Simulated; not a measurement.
## TiB2 (P6/mmm): energy less the reference against volume, fitted and tested on a withheld row

System: TiB2 (P6/mmm), 2 B and 1 Ti in the cell. From the study “TiB2 (P6/mmm): zone-centre modes under pressure”.

Method: DFT LDA, scalar-relativistic, plane waves, PAW; PAW set soft_1. Settings shared by all rows: cutoff 420 eV. The PAW files were made for PBE; the program adapts parts of them to the functional of the run, but their partial waves stay those of PBE, an approximation that was not tested in this session. Only the zone centre was solved, so an instability at another wavevector cannot show here.

Each row is one cell with its response, relaxed at fixed volume as far as symmetry leaves anything free; energies are extrapolated to zero smearing, and E0 is that at rest; shape and atoms are relaxed in each cell where symmetry leaves them free; all runs use 18×18×16 k points and Methfessel-Paxton smearing of 0.2 eV.

The table, with one value held back:

```
volume (Å³/atom)  energy less the reference (meV/atom)
          7.3575                                     ?
           7.521                                 51.86
          7.6845                                 28.18
           7.848                                 12.11
          8.0115                                  2.93
          8.0932                                  0.73
           8.175                                  0.00
          8.3385                                  2.73
           8.502                                 10.60
          8.6655                                 23.14
```

Fit the rows given and predict the energy less the reference at volume = 7.3575 Å³/atom.

**Law.** Energy against volume follows the Birch–Murnaghan form, which is a polynomial in the Eulerian strain: third order, a cubic in t = (V/8.0932)^(−2/3) − 1. In symbols, E = c0 + c1 t + c2 t² + c3 t³, with energy less the reference in meV/atom.

**Fit.** Least squares on 9 rows gives c0 = 0.72388, c1 = 216.089, c2 = 16112 and c3 = -1019.39.

```
volume (Å³/atom)           t  computed     fit  computed − fit
           7.521    0.050098     51.86  51.859           0.001
          7.6845     0.03515     28.18  28.181          -0.001
           7.848    0.020722     12.11  12.111          -0.001
          8.0115   0.0067871      2.93   2.932          -0.002
          8.0932           0      0.73   0.724           0.006
           8.175  -0.0066819      0.00   0.000           0.000
          8.3385   -0.019709      2.73   2.732          -0.002
           8.502   -0.032318     10.60  10.603          -0.003
          8.6655   -0.044528     23.14  23.138           0.002
```

The slope vanishes at t = -0.006702, so the minimum lies at V = 8.0932 × (1 + t)^(−3/2) = 8.175 Å³/atom. There B = V d²E/dV² = (4/9)(1 + t)² (d²E/dt²) / V = 277 GPa.

**Prediction.** At volume = 7.3575 Å³/atom, t = 0.065598, so the law predicts 83.942 meV/atom. The computed value is 83.94 meV/atom, within one unit of its last digit of the prediction. The row lies beyond the fitted rows, so this is an extrapolation. The miss is of the size of the rounding of the printed values.

Measured cost of this study's runs, whether or not they are used above (LDA, TiB2, 3 atoms, cutoff 420 eV), all on 4 threads of Intel Xeon at 2.50GHz (Skylake/Cascade Lake), shared host:

| run | k-mesh | runs | wall time |
| --- | --- | --- | --- |
| cell relaxation | 9×9×6 | 1 | 6.7 s |
| cell relaxation | 18×18×14 | 1 | 15 s |
| cell relaxation | 18×18×16 | 10 | 14 to 44 s each |
| DFPT phonons | 18×18×16 | 10 | 74 s to 1.9 min each |

[Logs are printed without paths, hosts, clocks, repeated set-up lines and the standing remarks that a program may print on its own settings, such as how far it seeks lower states.]

[Hosts, paths, dates, database ids (printed as entryN), source tags and the programs' standing remarks are cut or masked in the printed files.]
